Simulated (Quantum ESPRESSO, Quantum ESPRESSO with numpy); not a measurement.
## CsI: electron mobility against temperature, fitted and tested on a withheld row

System: CsI, 1 Cs and 1 I in the cell, space group Pm-3m. Cell as run: a = 4.567, b = 4.567, c = 4.567 Å, angles 90.0, 90.0, 90.0°, 2 atoms. From the study “CsI: polar coupling, polarons and model mobilities”.

Method: DFT PBE, scalar-relativistic, plane waves, PseudoDojo norm-conserving pseudopotentials, table sr-pbe-0.4.1-standard (Quantum ESPRESSO 7.5). Settings shared by all rows: cutoff 70 Ry, fixed occupations. The continuum model cannot tell whether a carrier traps itself on a few atoms, as holes do in many halides and oxides. These are closed-form models on parabolic, isotropic bands, good for trends. They leave out intervalley, optical deformation and piezoelectric scattering, so where polar coupling is weak the mobilities can be several times too high, for holes up to ten times. Semilocal functionals usually give gaps that are too small, and light masses that are too light along with them. Spin–orbit coupling is left out, which can shift and split bands of the heavier elements.

Polar modes alone.

The table, with one value held back:

```csv
temperature (K),electron mobility (cm²/Vs)
100,64.4
150,49.7
200,?
300,36.7
400,32.9
500,30.3
700,26.7
```

Fit the rows given and predict the electron mobility at temperature = 200 K.

**Law.** Phonon-limited mobilities often follow a power of the temperature over a limited range, a straight line of ln μ against ln T. Only rows from 200 K up are used. In symbols, ln μ = c0 + c1 ln T, with electron mobility in cm²/Vs.

**Fit.** Least squares on 4 rows: the means are 6.11525 for ln T and 3.44802 for ln μ; the sums about the means are Sxx = 0.384441 and Sxy = -0.144163. So c1 = Sxy/Sxx = -0.375 and c0 = 3.44802 − c1 × 6.11525 = 5.7412.

```csv
temperature (K),ln T,ln μ,computed,fit,computed − fit
300,5.7038,3.6028,36.7,36.68,0.02
400,5.9915,3.4935,32.9,32.93,-0.03
500,6.2146,3.4111,30.3,30.29,0.01
700,6.5511,3.2847,26.7,26.70,0.00
```

The exponent is c1 = -0.375, so μ goes as T^-0.38 over this range.

**Prediction.** At temperature = 200 K, ln T = 5.2983, the fit gives ln μ = 3.7543, so the law predicts 42.71 cm²/Vs. The computed value is 43.3 cm²/Vs, 0.59 above the prediction (1.4 % of it). The row lies beyond the fitted rows, so this is an extrapolation.

So the prediction fails: the law follows the fitted rows but not this one.

Measured cost of this study's runs, whether or not they are used above (PBE, CsI, 2 atoms, cutoff 70 Ry), on shared hosts:

| program | run | k-mesh | dense mesh | hardware | runs | wall time |
| --- | --- | --- | --- | --- | --- | --- |
| Quantum ESPRESSO's pw.x | SCF | 4×4×4 | – | 4 MPI ranks of Arm Neoverse V1 | 7 | 4.5 to 7.7 s each |
| Quantum ESPRESSO's pw.x | SCF | 6×6×6 | – | 4 MPI ranks of Arm Neoverse V1 | 1 | 9.3 s |
| Quantum ESPRESSO's pw.x | states at fixed density | 14×14×14 | 14×14×14 | 4 MPI ranks of Arm Neoverse V1 | 1 | 56 s |
| Quantum ESPRESSO's pw.x | bands at fixed density | – | – | 4 MPI ranks of Arm Neoverse V1 | 7 | 4.2 to 95 s each |
| Quantum ESPRESSO's ph.x | phonons by linear response | 6×6×6 | – | 4 MPI ranks of Arm Neoverse V1 | 1 | 1.9 min |
| Quantum ESPRESSO's dynmat.x | zone-centre modes, IR and Raman | 6×6×6 | – | 1 thread of Arm Neoverse V1 | 2 | 0.46 to 0.47 s each |

Each time is that of one step. Some steps read the files of earlier runs, which need not all be listed here.

[Launcher and loader lines and one remark on files are left out of these logs.]

[Logs are printed without paths, hosts, clocks, repeated set-up lines and the standing remarks that a program may print on its own settings, such as how far it seeks lower states.]

[Hosts, paths, dates, database ids (printed as entryN), source tags and the programs' standing remarks are cut or masked in the printed files.]
